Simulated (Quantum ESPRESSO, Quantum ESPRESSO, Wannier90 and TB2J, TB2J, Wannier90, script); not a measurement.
# TiBr2: do exchange couplings predict the energies of magnetic orders?

How well do couplings taken about one state of TiBr2 predict the energy of another order?

Calculated with Quantum ESPRESSO, Wannier90 and TB2J; PBE with U = 3 eV on Ti, plane waves, collinear spins.

The database entry behind the starting cell has ideal inner coordinates that were not refined, so it need not match the best structure at ambient conditions.

## 1. Set-up

Symmetry: P-3m1, No. 164, trigonal system. The conventional cell has a = 3.629 Å, b = 3.629 Å, c = 6.492 Å, α = 90.00°, β = 90.00°, γ = 120.00°. Nearest to Ti lie 6 Br at 2.65 Å. Br has 3 Ti at 2.65 Å nearest. Farther neighbours and most contacts between anions are not listed.

As a file:

```cif
data_structure
_symmetry_space_group_name_H-M 'P-3m1'
_symmetry_Int_Tables_number 164
_cell_length_a 3.6290
_cell_length_b 3.6290
_cell_length_c 6.4920
_cell_angle_alpha 90.000
_cell_angle_beta 90.000
_cell_angle_gamma 120.000
_cell_volume 74.04
loop_
_atom_site_label
_atom_site_type_symbol
_atom_site_symmetry_multiplicity
_atom_site_Wyckoff_symbol
_atom_site_fract_x
_atom_site_fract_y
_atom_site_fract_z
_atom_site_occupancy
Ti1 Ti 1 a 0.00000 0.00000 0.00000 1
Br1 Br 2 d 0.33333 0.66667 0.25000 1
```

The cell is taken from the Crystallography Open Database. 

## 2. Collinear state

Isotropic couplings come from the two spin channels of a collinear state, so this run has no spin–orbit coupling. It also sets the energy scale for the windows.

Starting order: parallel moments.

The input, scf.in:

```
&control
  calculation = 'scf', prefix = 'w', outdir = './tmp', pseudo_dir = './pseudo'
/
&system
  ibrav = 0, nat = 3, ntyp = 2
  ecutwfc = 85
  occupations = 'smearing', smearing = 'fd', degauss = 0.003675
  nbnd = 21
  nspin = 2
  starting_magnetization(1) = 0.125
/
&electrons
  conv_thr = 1e-09, mixing_beta = 0.4, mixing_mode = 'TF', electron_maxstep = 100
/
CELL_PARAMETERS angstrom
 3.62900000 0.00000000 0.00000000
 -1.81450000 3.14280619 0.00000000
 0.00000000 0.00000000 6.49200000
ATOMIC_SPECIES
 Ti 1.0 Ti.upf
 Br 1.0 Br.upf
ATOMIC_POSITIONS crystal
 Ti 0.00000000 0.00000000 0.00000000
 Br 0.33333333 0.66666667 0.25000000
 Br 0.66666667 0.33333333 0.75000000
K_POINTS automatic
 7 7 4 0 0 0
HUBBARD ortho-atomic
 U Ti-3d 3.0
```

Launch:

```
$ OMP_NUM_THREADS=1 mpirun -n 4 pw.x -nk 4 -in scf.in > scf.out
```

Numbers of over 12 decimals in the logs are rounded to 6 here.

Log:

```text
[excerpt: banner, timings and solver notes left out]
Program PWSCF v.7.5 starts
     bravais-lattice index     =            0
     lattice parameter (alat)  =       6.8578  a.u.
     unit-cell volume          =     499.6659 (a.u.)^3
     number of atoms/cell      =            3
     number of atomic types    =            2
     number of electrons       =        26.00
     number of Kohn-Sham states=           21
     kinetic-energy cutoff     =      85.0000  Ry
     charge density cutoff     =     340.0000  Ry
     scf convergence threshold =      1.0E-09
     mixing beta               =       0.4000
     number of iterations used =            8  TF        mixing
     Exchange-correlation= PBE
                           (   1   4   3   4   0   0   0)
     Hubbard projectors: ortho-atomic
     Hubbard parameters of DFT+U (Dudarev formulation) in eV:
     U(Ti-3d) =  3.0000
     Internal variables: lda_plus_u =T, lda_plus_u_kind = 0
     Internal variables: orbital_resolved =F, hub_pot_fix =F, apply_U = F
     celldm(1)=   6.857816  celldm(2)=   0.000000  celldm(3)=   0.000000
     celldm(4)=   0.000000  celldm(5)=   0.000000  celldm(6)=   0.000000
     crystal axes: (cart. coord. in units of alat)
               a(1) = (   1.000000   0.000000   0.000000 )
               a(2) = (  -0.500000   0.866025   0.000000 )
               a(3) = (   0.000000   0.000000   1.788923 )
     reciprocal axes: (cart. coord. in units 2 pi/alat)
               b(1) = (  1.000000  0.577350 -0.000000 )
               b(2) = (  0.000000  1.154701  0.000000 )
               b(3) = (  0.000000 -0.000000  0.558996 )
     PseudoPot. # 1 for Ti read from file:
     ./pseudo/Ti.upf
     Pseudo is Norm-conserving + core correction, Zval = 12.0
     Generated using ONCVPSP code by D. R. Hamann
     PseudoPot. # 2 for Br read from file:
     ./pseudo/Br.upf
     Pseudo is Norm-conserving + core correction, Zval =  7.0
     Generated using ONCVPSP code by D. R. Hamann
     atomic species   valence    mass     pseudopotential
     Ti               12.00     1.00000     Ti( 1.00)
     Br                7.00     1.00000     Br( 1.00)
     Starting magnetic structure
     atomic species   magnetization
     Ti              0.125
     Br              0.000
     12 Sym. Ops., with inversion, found
[... cut ...]
     2.6765   2.9306   3.5982   3.6081  10.3356  10.7255  11.1272  11.5174
    11.5671  13.4614  13.7382  14.4670  14.7835
          k = 0.0000 0.1650-0.1397 (  6600 PWs)   bands (ev):
   -48.4399 -25.3463 -24.4530 -24.4417  -9.0537  -8.6416   1.7656   3.3886
     3.9304   4.1492   4.3065   4.6965   9.7977  10.5997  10.7551  10.9511
    11.1688  12.0379  13.1564  15.3320  15.8308
          k = 0.0000 0.3299-0.1397 (  6611 PWs)   bands (ev):
   -48.4373 -25.3391 -24.4857 -24.4489  -8.7446  -8.4867   2.0920   2.4176
     3.0267   3.8029   4.0274   4.2605   9.6446  10.5396  11.1106  11.2084
    11.6567  12.8256  13.6408  14.7676  15.4847
          k = 0.0000 0.4949-0.1397 (  6616 PWs)   bands (ev):
   -48.4343 -25.3336 -24.5121 -24.4548  -8.4451  -8.3841   1.5091   1.9162
     3.1828   3.4606   3.8597   4.0351   9.3267  11.0574  11.1663  11.6826
    12.1079  12.1181  12.9453  13.9368  15.2887
          k =-0.1429 0.4124-0.1397 (  6615 PWs)   bands (ev):
   -48.4354 -25.3348 -24.4997 -24.4596  -8.5347  -8.3877   1.9474   2.0877
     3.0428   3.4675   3.6914   3.8181   9.8840  10.5836  10.9891  11.5471
    11.9371  12.9956  13.5723  14.7950  15.1313
     the Fermi energy is     7.8693 ev
!    total energy              =    -181.76721147 Ry
     estimated scf accuracy    <          3.6E-10 Ry
     smearing contrib. (-TS)   =      -0.00000000 Ry
     internal energy E=F+TS    =    -181.76721147 Ry
     The total energy is F=E-TS. E is the sum of the following terms:
     one-electron contribution =     -91.09083018 Ry
     hartree contribution      =      54.17350910 Ry
     xc contribution           =     -38.50014348 Ry
     ewald contribution        =    -106.43130222 Ry
     Hubbard energy            =       0.08155530 Ry
     total magnetization       =     2.00 Bohr mag/cell
     absolute magnetization    =     2.07 Bohr mag/cell
     convergence has been achieved in  15 iterations
     XML data file, charge density, pseudopotentials, collected wavefunctions
     Called by init_run:
     Called by electrons:
     Called by c_bands:
     Called by *egterg:
     Called by h_psi:
                                        0.00s GPU  (     791 calls)
     General routines
     Parallel routines
     Hubbard U routines
=------------------------------------------------------------------------------=
   JOB DONE.
=------------------------------------------------------------------------------=
=------------------------------------------------------------------------------=
   JOB DONE.
=------------------------------------------------------------------------------=
```

It took 42 s on 4 MPI ranks of Intel Xeon Platinum 8488C (Sapphire Rapids), shared host; 2.8 min of CPU time.

Read from the output:

| Quantity | Value |
| --- | --- |
| Fermi energy | 7.869 eV |
| magnetization | 2 μB |
| absolute magnetization | 2.07 μB |

Spin moment in the sphere by atom:

| atom | spin moment in the sphere (μB) |
| --- | --- |
| Ti1 | 1.59 |
| Br2 | 0.00 |
| Br3 | 0.00 |

The run ends ferromagnetic, in the typed pattern.

## 3. Non-self-consistent run

This interface needs every point of a uniform mesh, without symmetry, and many empty states for the outer window.

The input, nscf.in:

```
&control
  calculation = 'nscf', prefix = 'w', outdir = './tmp', pseudo_dir = './pseudo', verbosity = 'low'
/
&system
  ibrav = 0, nat = 3, ntyp = 2
  ecutwfc = 85
  occupations = 'smearing', smearing = 'fd', degauss = 0.003675
  nbnd = 27
  nspin = 2
  starting_magnetization(1) = 0.125
  nosym = .true., noinv = .true.
/
&electrons
  conv_thr = 1e-09, mixing_beta = 0.4, mixing_mode = 'TF', electron_maxstep = 100, diago_full_acc = .true.
/
CELL_PARAMETERS angstrom
 3.62900000 0.00000000 0.00000000
 -1.81450000 3.14280619 0.00000000
 0.00000000 0.00000000 6.49200000
ATOMIC_SPECIES
 Ti 1.0 Ti.upf
 Br 1.0 Br.upf
ATOMIC_POSITIONS crystal
 Ti 0.00000000 0.00000000 0.00000000
 Br 0.33333333 0.66666667 0.25000000
 Br 0.66666667 0.33333333 0.75000000
K_POINTS crystal
48
 0.0000000000 0.0000000000 0.0000000000 0.02083333
 0.0000000000 0.0000000000 0.3333333333 0.02083333
 0.0000000000 0.0000000000 0.6666666667 0.02083333
 ... (the rest of the uniform mesh)
HUBBARD ortho-atomic
 U Ti-3d 3.0
```

Launch:

```
$ OMP_NUM_THREADS=1 mpirun -n 4 pw.x -nk 4 -in nscf.in > nscf.out
```

Log:

```text
[excerpt: banner, timings and solver notes left out]
[banner, memory and clock lines left out]
     bravais-lattice index     =            0
     lattice parameter (alat)  =       6.8578  a.u.
     unit-cell volume          =     499.6659 (a.u.)^3
     number of atoms/cell      =            3
     number of atomic types    =            2
     number of electrons       =        26.00
     number of Kohn-Sham states=           27
     kinetic-energy cutoff     =      85.0000  Ry
     charge density cutoff     =     340.0000  Ry
[...]
17.9363  19.1450  21.2327
          k = 0.7500 1.2990 0.3727 (  6646 PWs)   bands (ev):
   -48.4348 -25.3328 -24.5006 -24.4700  -8.4230  -8.3464   1.8509   2.0865
     3.0054   3.2497   3.3887   3.7022  10.2002  10.5753  10.9723  11.5032
    11.8661  13.2530  13.6446  14.6777  15.1665  16.0374  16.8025  17.0497
    17.9363  19.1450  21.2327
     the Fermi energy is     7.8680 ev
     (compare with:     7.8693 eV, computed in scf)
     XML data file, pseudopotentials, collected wavefunctions
                                        0.00s GPU  (    1040 calls)
     Hubbard U routines
     Hubbard U routines
```

Run time: 50 s. Hardware: 4 MPI ranks.

## 4. The interface to Wannier90, spin up

Overlaps and projections are written for Wannier90; the same call with spin_component = 'down' serves the other channel.

The input, pw2wan.in:

```
&inputpp
  outdir = './tmp', prefix = 'w', seedname = 'w_up'
  write_mmn = .true., write_amn = .true., spin_component = 'up'
/
```

Launch:

```
$ OMP_NUM_THREADS=1 mpirun -n 4 pw2wannier90.x -in pw2wan.in > pw2wannier90_up.out
```

Log:

```text
[excerpt: banner, timings and solver notes left out]
[banner, memory and clock lines left out]
     Reading nscf_save data
     ./tmp/w.save/
     IMPORTANT: XC functional enforced from input :
     Exchange-correlation= PBE
                           (   1   4   3   4   0   0   0)
     Any further DFT definition will be discarded
     Please, verify this is what you really want
     Reading collected, re-writing distributed wavefunctions
      Spin CASE ( up )
  Wannier mode is: standalone
  -----------------
  *** Reading nnkp
  -----------------
[...]
[... cut ...]
    0.500005    0.288672    1.341692  1  2  1    1.000000
    0.500005    0.288672    1.341692  1  3  1    1.000000
  Reading data about k-point neighbours
  All neighbours are found
  Opening pp-files
  *** Compute  A projections
  Number of local k points =       96
  AMN calculated
  ---------------
  *** Compute  M
  ---------------
  Number of local k points =       96
  MMN calculated
  *** Orbital terms are not computed
  *** SHC terms are not computed
  ----------------
  *** Write bands
  ----------------
  *** Plot info is not printed
  *** Parity info is not printed
  ------------
  *** Stop pp
  ------------
     Internal routines:
     Internal routines:
```

The job ended after 13 s (4 MPI ranks; 50 s of CPU time).

## 5. Subspace and localisation, spin up

Wannier90 first disentangles the subspace, then fixes the gauge.

The input, w_up.win:

```
num_wann = 14
num_bands = 23
exclude_bands = 1-4
dis_win_max = 19.11
dis_froz_max = 10.87
dis_num_iter = 200
dis_conv_tol = 1e-7
dis_mix_ratio = 0.8
num_iter = 100
conv_tol = 1e-6
conv_window = 4
num_print_cycles = 50
guiding_centres = true
write_hr = true
write_xyz = true
begin projections
f=0.000000,0.000000,0.000000:s;d
f=0.333333,0.666667,0.250000:s;p
f=0.666667,0.333333,0.750000:s;p
end projections
begin unit_cell_cart
ang
 3.62900000 0.00000000 0.00000000
 -1.81450000 3.14280619 0.00000000
 0.00000000 0.00000000 6.49200000
end unit_cell_cart
begin atoms_frac
Ti 0.00000000 0.00000000 0.00000000
Br 0.33333333 0.66666667 0.25000000
Br 0.66666667 0.33333333 0.75000000
end atoms_frac
mp_grid = 4 4 3
begin kpoints
 0.0000000000 0.0000000000 0.0000000000
 0.0000000000 0.0000000000 0.3333333333
 0.0000000000 0.0000000000 0.6666666667
 ... (the rest of the uniform mesh)
end kpoints
```

Launch:

```
$ OMP_NUM_THREADS=1 mpirun -n 4 wannier90.x w_up > wannier90_up.out
```

Log:

```text
[excerpt: banners, tables of k-points and intermediate centres left out]
                                    SYSTEM
                                    ------
                              Lattice Vectors (Ang)
                    a_1     3.629000   0.000000   0.000000
                    a_2    -1.814500   3.142806   0.000000
                    a_3     0.000000   0.000000   6.492000
                   Unit Cell Volume:      74.04284  (Ang^3)
                        Reciprocal-Space Vectors (Ang^-1)
                    b_1     1.731382   0.999614  -0.000000
[...]
 All done: wannier90 exiting
```

Numbers from this step:

```
gauge-invariant spread : 16.53 Å²
diagonal spread        : 0.006622 Å²
off-diagonal spread    : 2.698 Å²
total spread           : 19.24 Å²
```

Interpolated by postw90 (geninterp) along a path through the zone, the model misses the run's bands near the Fermi energy by 9.3 meV r.m.s. (29 meV at most).

## 6. Wannier90, spin down

w_dn.win is the same file as w_up.win; the overlaps are those of the other spin channel.

Launch:

```
$ OMP_NUM_THREADS=1 mpirun -n 4 wannier90.x w_dn > wannier90_dn.out
```

Log:

```text
[excerpt: banners, tables of k-points and intermediate centres left out]
                                    SYSTEM
                                    ------
                              Lattice Vectors (Ang)
                    a_1     3.629000   0.000000   0.000000
                    a_2    -1.814500   3.142806   0.000000
                    a_3     0.000000   0.000000   6.492000
                   Unit Cell Volume:      74.04284  (Ang^3)
                        Reciprocal-Space Vectors (Ang^-1)
                    b_1     1.731382   0.999614  -0.000000
[...]
 All done: wannier90 exiting
```

This step gave:

```yaml
gauge_invariant_spread: 17.43 Å²
diagonal_spread: 0.007204 Å²
off_diagonal_spread: 2.891 Å²
total_spread: 20.33 Å²
```

Interpolated by postw90 (geninterp) along a path through the zone, the model misses the run's bands near the Fermi energy by 3.5 meV r.m.s. (7.2 meV at most).

## 7. Couplings by TB2J, mesh 7×7×5

TB2J builds Green's functions from the two spin models and rotates the on-site exchange splitting of each magnetic atom.

Launch:

```
$ OMP_NUM_THREADS=1 wann2J.py --posfile POSCAR --efermi 7.8693 --kmesh 7 7 5 --elements Ti --prefix_up w_up --prefix_down w_dn --emin -18.3 --nz 60 --rcut 8 --np 1 --output_path TB2J_results > tb2j.out
```

Log:

```text
TB2J version 0.9.22
Copyright (C) 2018-2026  TB2J group.
This software is distributed with the 2-Clause BSD License, without any warranty. For more details, see the LICENSE file delivered with this software.
Reading atomic structure from file ./POSCAR.
Reading Wannier90 hamiltonian: spin up.
Reading Wannier90 hamiltonian: spin down.
Starting to calculate exchange.
Using CPU for calculation.
starting to prepare eigenvalues and eigenvectors for 245 k-points...
Finished preparing eigenvalues and eigenvectors.
starting to prepare eigenvalues and eigenvectors for 245 k-points...
Finished preparing eigenvalues and eigenvectors.
A gap is found at -17.653309, set emin to it.
Green's function Calculation started.
All calculation finished. The results are in TB2J_results directory.
```

The first shells (meV; mean, least and largest); the sums below use all pairs:

| pair | distance (Å) | pairs | mean | least | largest |
| --- | --- | --- | --- | --- | --- |
| Ti-Ti | 3.629 | 6 | -5.84 | -7.00 | -5.21 |
| Ti-Ti | 6.286 | 6 | -0.291 | -0.337 | -0.256 |
| Ti-Ti | 6.492 | 2 | -0.0274 | -0.0274 | -0.0274 |
| Ti-Ti | 7.258 | 6 | -0.0998 | -0.159 | -0.0281 |

A run on the coarser mesh 5×5×3 gave -6.04 meV for the first shell, close to this value; farther shells can move more.

(Continued in part 2 of 2.)

[Logs and program files are shortened in this print: banners, set-up blocks, solver, clock and traceback lines can be left out without a mark of their own.]

[Logs are printed without paths, hosts, clocks, repeated set-up lines and the standing remarks that a program may print on its own settings, such as how far it seeks lower states.]

[Hosts, paths, dates, database ids (printed as entryN), source tags and the programs' standing remarks are cut or masked in the printed files.]

[Where a cell is said to come from a database of computed structures, the database is the Materials Project.]

[Lattice constants of own cells that a recipe calls measured were typed without a cited source.]
